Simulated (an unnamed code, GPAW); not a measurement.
**Second-order optical response of CdBr2 (model structure)**

Wanted: χ(2) of CdBr2 (model structure) below and across the gap. The cell was made here by substitution or stacking, whether or not such a phase is known. The cell is first relaxed with the unnamed code.

Method: DFT, RPBE, plane-wave PAW (GPAW data sets), scalar-relativistic, independent-particle second-harmonic generation, in GPAW 26.7.0.

Most raw output is cut from this account.

**1. Set-up**

The cell holds 3 atoms: 1 Cd and 2 Br. Its edges and angles: a = 4.457 Å, b = 4.457 Å, c = 30.085 Å, α = 90.0°, β = 90.0°, γ = 90.0°. All Cl replaced by Br in a single layer of CdCl2. Vacuum lies along c. The height across the vacuum is the one that the program set for its solve, not the one typed.

**2. Relaxation**

The structure was built or cut out here, so it is relaxed before any spectrum is computed.

This step: DFT, RPBE, plane-wave PAW, default files, scalar-relativistic, relaxation (unnamed code).

File input.yaml:

```yaml
crystal:
  lattice:
    - [4.4566655, 0.0, 0.0]
    - [0.0, 4.4566655, 0.0]
    - [0.0, 0.0, 18.87485745]
  atoms:
    - { symbol: Cd, position: [0.0, 0.0, 0.5] }
    - { symbol: Br, position: [0.5, 0.0, 0.4167539] }
    - { symbol: Br, position: [0.0, 0.5, 0.5832461] }
  periodic: [true, true, false]
kpoints:
  mp_grid: { grid: [5, 5, 1] }
scf:
  occupations: { method: fermi_dirac, width: 0.05 }
hamiltonian:
  xc: rpbe
output:
  forces: true
  stress: true
relax:
  f_tol: 0.02
  max_steps: 50
  cell: {}
```

The run is started by

```
dft run input.yaml --threads 1 --pin off --max-ram 4096MiB --backend cpu --events-out ev --progress --plain --runs-dir out
```

Wall time 25 s (1 thread of Arm Neoverse V2, shared host); peak memory 0.52 GiB.

With the open boundary the program solves in a cell lengthened to 30.1 Å along the normal; volumes below are of that cell.

Relaxation path:

```
step  energy less that of the first step (eV)  largest force component (eV/Å)  volume (Å³)
   1                                   0.0000                          0.1675       597.54
   2                                  -0.0120                          0.0506       590.69
   3                                  -0.0159                          0.0319       584.88
   4                                  -0.0227                          0.0067       561.28
  5*                                  -0.0217                          0.0066       561.28
```

Relaxation steps marked * repeat the geometry before them on a plane-wave basis chosen anew for their cell, so energy and pressure can jump there.

Forces are held to the 8 operations that the run works with; a distortion that breaks them can't arise in this run.

```
cell as run  before  after  change
      a (Å)   4.457  4.319  -3.1 %
      b (Å)   4.457  4.319  -3.1 %
```

The atoms that moved most (Å, along periodic axes as changes of fractional coordinates times the final cell, across vacuum about the mean position):

```
atom     dx     dy      dz  length
 Br3  0.000  0.000   0.027   0.027
 Br2  0.000  0.000  -0.027   0.027
```

The relaxed structure:

```cif
data_structure
_symmetry_space_group_name_H-M 'P 1'
_symmetry_Int_Tables_number 1
_cell_length_a 4.3193
_cell_length_b 4.3193
_cell_length_c 30.0850
_cell_angle_alpha 90.000
_cell_angle_beta 90.000
_cell_angle_gamma 90.000
_cell_volume 561.28
loop_
_atom_site_label
_atom_site_type_symbol
_atom_site_fract_x
_atom_site_fract_y
_atom_site_fract_z
_atom_site_occupancy
Cd1 Cd 0.00000 0.00000 0.31369 1
Br2 Br 0.50000 0.00000 0.26058 1
Br3 Br 0.00000 0.50000 0.36681 1
```

The relaxation ends with a largest force component of 0.0066 eV/Å.

**3. Ground state**

The self-consistent density comes first; it also tells whether there is a gap, which decides the occupations and the need for a Drude term.

This step: DFT, RPBE, plane-wave PAW (GPAW data sets), scalar-relativistic, ground state (GPAW 26.7.0).

The cell differs from the one that the last finished run ended in (c 30.085 → 18.875 Å).

File gs.py:

```python
from ase import Atoms
from ase.dft.bandgap import bandgap
from gpaw import GPAW, PW, FermiDirac

atoms = Atoms(['Cd', 'Br', 'Br'],
              cell=[[4.319313272200, 0.000000000000, 0.000000000000],
                    [0.000000000000, 4.319313272200, 0.000000000000],
                    [0.000000000000, 0.000000000000, 18.874857450000]],
              scaled_positions=[[0.000000000000, 1.000000000000, 0.500000000000],
                                [0.500000000000, 1.000000000000, 0.415338591800],
                                [0.000000000000, 0.500000000000, 0.584661408200]],
              pbc=[True, True, False])
atoms.calc = GPAW(mode=PW(500), xc='RPBE', kpts={'size': (5, 5, 1), 'gamma': True},
                  occupations=FermiDirac(0.05), maxiter=150, txt='gs.txt')
print('energy (eV)', atoms.get_potential_energy())
print('Fermi level (eV)', atoms.calc.get_fermi_level())
print('valence electrons', atoms.calc.get_number_of_electrons())
print('gap (eV)', bandgap(atoms.calc, output=None)[0])
print('direct gap (eV)', bandgap(atoms.calc, direct=True, output=None)[0])
atoms.calc.write('gs.gpw')
```

The run is started by

```
OMP_NUM_THREADS=1 python gs.py
```

This step gave:

| Quantity | Value |
| --- | --- |
| energy | -6.143 eV |
| Fermi energy | -3.339 eV |
| gap on the k-mesh | 3.036 eV |
| direct gap on the mesh | 3.049 eV |
| electrons | 26 |

There is a gap, 3.04 eV on this mesh (points off the mesh can give less).

**4. Momentum matrix elements**

First the matrix elements, on the mesh without point-group folding.

This step: DFT, RPBE, plane-wave PAW (GPAW data sets), scalar-relativistic, bands at fixed density, momentum matrix elements (GPAW 26.7.0).

File nlo.py:

```python
from ase.dft.bandgap import bandgap
from gpaw import GPAW, FermiDirac
from gpaw.nlopt.matrixel import make_nlodata

calc = GPAW('gs.gpw').fixed_density(kpts={'size': (14, 14, 1), 'gamma': True}, nbands=32, convergence={'bands': 26},
                                    occupations=FermiDirac(0.001), symmetry={'point_group': False, 'time_reversal': True}, txt='nlo.txt')
print('gap (eV)', bandgap(calc, output=None)[0])
print('direct gap (eV)', bandgap(calc, direct=True, output=None)[0])
print('top band over the Fermi level (eV)', min(calc.get_eigenvalues(kpt=k)[25] for k in range(len(calc.get_ibz_k_points()))) - calc.get_fermi_level())
calc.write('nlo.gpw', mode='all')
make_nlodata('nlo.gpw', ni=1, nf=26).write('mml.npz')
```

The run is started by

```
OMP_NUM_THREADS=1 python nlo.py
```

**5. Second-harmonic generation**

The second-order response, which needs sums over three bands.

This step: DFT, RPBE, plane-wave PAW (GPAW data sets), scalar-relativistic, independent-particle second-harmonic generation (GPAW 26.7.0).

File shg.py:

```python
import numpy as np
from gpaw.mpi import world
from gpaw.nlopt.basic import NLOData
from gpaw.nlopt.shg import get_shg

nlodata = NLOData.load('mml.npz', comm=world)
w = np.linspace(0.05, 6, 121)
for pol in ['xxz', 'zxx']:
    x = get_shg(nlodata, freqs=w, eta=0.1, pol=pol, eshift=1.0, gauge='lg', out_name=f'shg_{pol}.npy')
    np.savetxt(f'shg_{pol}.txt', np.c_[w, x[1].real * 1e12, x[1].imag * 1e12], fmt='%.5g', header='eV, Re and Im chi(2) in pm/V')
```

The run is started by

```
OMP_NUM_THREADS=1 python shg.py
```

Read-outs, printed or worked out from the files:

- largest chi(2) component at low energy: 11.00 nm pm/V
- largest chi(2) at a resonance: 110.4 nm pm/V

|χ(2)(−2ω;ω,ω)| against pump photon energy; values in nm pm/V:

```
pump photon energy (eV)   xxz   zxx
                    0.2  8.11  11.1
                    0.4  8.34  11.3
                    0.6  8.73  11.8
                    0.8  9.33  12.4
                    1.0  10.2  13.4
                    1.2  11.4  14.7
                    1.4  13.3  16.6
                    1.6  16.1  19.4
                    1.8  20.9  23.7
                    2.0  29.8  31.4
                    2.2  33.6  53.4
                    2.4  46.1  68.7
                    2.6  67.7  70.4
                    2.8  79.6  71.0
                    3.0  61.0  64.9
                    3.2  61.1  64.4
                    3.4  68.8  66.4
                    3.6  65.6  66.6
                    3.8  55.1  69.0
                    4.0  59.8  65.8
                    4.2  68.9  59.0
                    4.4  60.6  70.0
                    4.6  74.2  87.4
                    4.8  89.7  35.9
                    5.0  61.9  67.2
                    5.2  25.1   103
                    5.4  34.6  39.4
                    5.6  31.5  29.9
                    5.8  16.9  8.44
                    6.0  10.3  5.63
```

**6. Shift current**

Without inversion, absorption moves charge within the cell, which gives a direct current under uniform light.

This step: DFT, RPBE, plane-wave PAW (GPAW data sets), scalar-relativistic, independent-particle shift current (GPAW 26.7.0).

File shift.py:

```python
import numpy as np
from ase.units import Ha
from gpaw.mpi import world
from gpaw.nlopt.basic import NLOData
from gpaw.nlopt.shift import get_shift

nlodata = NLOData.load('mml.npz', comm=world)
w = np.linspace(0.0, 8, 121)
for pol in ['xxz', 'zxx']:
    x = get_shift(nlodata, freqs=w, eta=0.1, pol=pol, eshift=1.0 / Ha, Etol=0.01, out_name=f'shift_{pol}.npy')
    np.savetxt(f'shift_{pol}.txt', np.c_[w, x[1].real * 1e6], fmt='%.5g', header='eV, sigma in uA/V^2')
```

The run is started by

```
OMP_NUM_THREADS=1 python shift.py
```

This step gave:

```
largest shift conductivity in size : 9.890 nm uA/V²
```

The shift-current conductivity by photon energy; values in nm uA/V²:

```
photon energy (eV)       xxz      zxx
              0.00         0        0
              0.25  -0.00101   2.8e-4
              0.50  -0.00206   5.7e-4
              0.75  -0.00321   8.8e-4
              1.00  -0.00450  0.00122
              1.25  -0.00602  0.00160
              1.50  -0.00787  0.00204
              1.75   -0.0102  0.00256
              2.00   -0.0131  0.00318
              2.25   -0.0171  0.00392
              2.50   -0.0227  0.00481
              2.75   -0.0307  0.00586
              3.00   -0.0429  0.00704
              3.25   -0.0635  0.00812
              3.50    -0.102  0.00803
              3.75    -0.195   2.7e-4
              4.00    -0.557  -0.0967
              4.25     -2.51   0.0889
              4.50     -3.22   -0.511
              4.75     -3.16   -0.250
              5.00     -1.93    0.760
              5.25    -0.661     1.71
              5.50     -7.63     4.74
              5.75     -2.91     3.19
              6.00     0.614     1.65
              6.25     0.607     1.28
              6.50    -0.281    0.658
              6.75    -0.796    0.669
              7.00      1.39    0.315
              7.25      2.61    0.703
              7.50      2.69    0.622
              7.75      1.07    0.578
              8.00      1.10   0.0718
```

**7. Broadening in the shift current, 0.2 eV**

The broadening is typed; it stands in for lifetimes and for the finite mesh, and it sets peak heights.

File shift.py:

```python
import numpy as np
from ase.units import Ha
from gpaw.mpi import world
from gpaw.nlopt.basic import NLOData
from gpaw.nlopt.shift import get_shift

nlodata = NLOData.load('mml.npz', comm=world)
w = np.linspace(0.0, 8, 121)
for pol in ['xxz', 'zxx']:
    x = get_shift(nlodata, freqs=w, eta=0.2, pol=pol, eshift=1.0 / Ha, Etol=0.01, out_name=f'shift_{pol}.npy')
    np.savetxt(f'shift_{pol}.txt', np.c_[w, x[1].real * 1e6], fmt='%.5g', header='eV, sigma in uA/V^2')
```

The run is started by

```
OMP_NUM_THREADS=1 python shift.py
```

Read-outs, printed or worked out from the files:

- largest shift conductivity in size: 4.938 nm uA/V²

Table of shift-current conductivity by photon energy; values in nm uA/V²:

```
photon energy (eV)       xxz      zxx
               0.0         0        0
               0.2  -0.00160   4.5e-4
               0.4  -0.00325   9.0e-4
               0.6  -0.00499  0.00138
               0.8  -0.00688  0.00188
               1.0  -0.00897  0.00243
               1.2   -0.0113  0.00303
               1.4   -0.0141  0.00371
               1.6   -0.0174  0.00447
               1.8   -0.0213  0.00534
               2.0   -0.0261  0.00634
               2.2   -0.0322  0.00750
               2.4   -0.0401  0.00884
               2.6   -0.0504   0.0104
               2.8   -0.0646   0.0122
               3.0   -0.0846   0.0141
               3.2    -0.114   0.0160
               3.4    -0.162   0.0172
               3.6    -0.245   0.0155
               3.8    -0.414  0.00258
               4.0    -0.838  -0.0413
               4.2     -1.77  -0.0207
               4.4     -2.37   -0.178
               4.6     -2.70   -0.210
               4.8     -2.56    0.110
               5.0     -1.99    0.760
               5.2     -1.57     1.52
               5.4     -2.80     2.82
               5.6     -4.85     3.44
               5.8     -2.18     2.44
               6.0    -0.216     1.75
               6.2     0.322     1.44
               6.4   -0.0443    0.900
               6.6    -0.237    0.709
               6.8    0.0528    0.582
               7.0      1.31    0.433
               7.2      2.26    0.521
               7.4      2.56    0.578
               7.6      1.80    0.463
               7.8      1.81    0.327
               8.0      2.54  -0.0245
```

**8. What came out**

| Property | Result |
| --- | --- |
| largest chi(2) component at low energy (second-harmonic generation, zxx, scissors 1 eV) | 11.0 nm pm/V |
| largest shift conductivity in size (shift current, scissors 1 eV) | 9.89 nm uA/V² |
| largest shift conductivity in size (broadening in the shift current, 0.2 eV, scissors 1 eV) | 4.94 nm uA/V² |

The largest component at low energy is 11.0 nm pm/V with a scissors shift of 1 eV; the highest resonance of the components run reaches 110 nm pm/V on the program's fine grid, a height that hangs on mesh and broadening. Heights and fine structure depend on the k-mesh and the broadening typed. These are independent-particle sums without local fields or excitons; the scissors shift is typed, and χ(2) falls as the gap grows. The scripts print values over the cell's volume; the tables give them times the cell height, 1.89 nm. Far below the gap xxz and zxx should agree (Kleinman symmetry); they don't here, so these values are doubtful.

[Machine, clock and banner lines and Python warnings are left out of the logs.]

[Logs are printed without paths, hosts, clocks, repeated set-up lines and the standing remarks that a program may print on its own settings, such as how far it seeks lower states.]

[Hosts, paths, dates, database ids (printed as entryN), source tags and the programs' standing remarks are cut or masked in the printed files.]
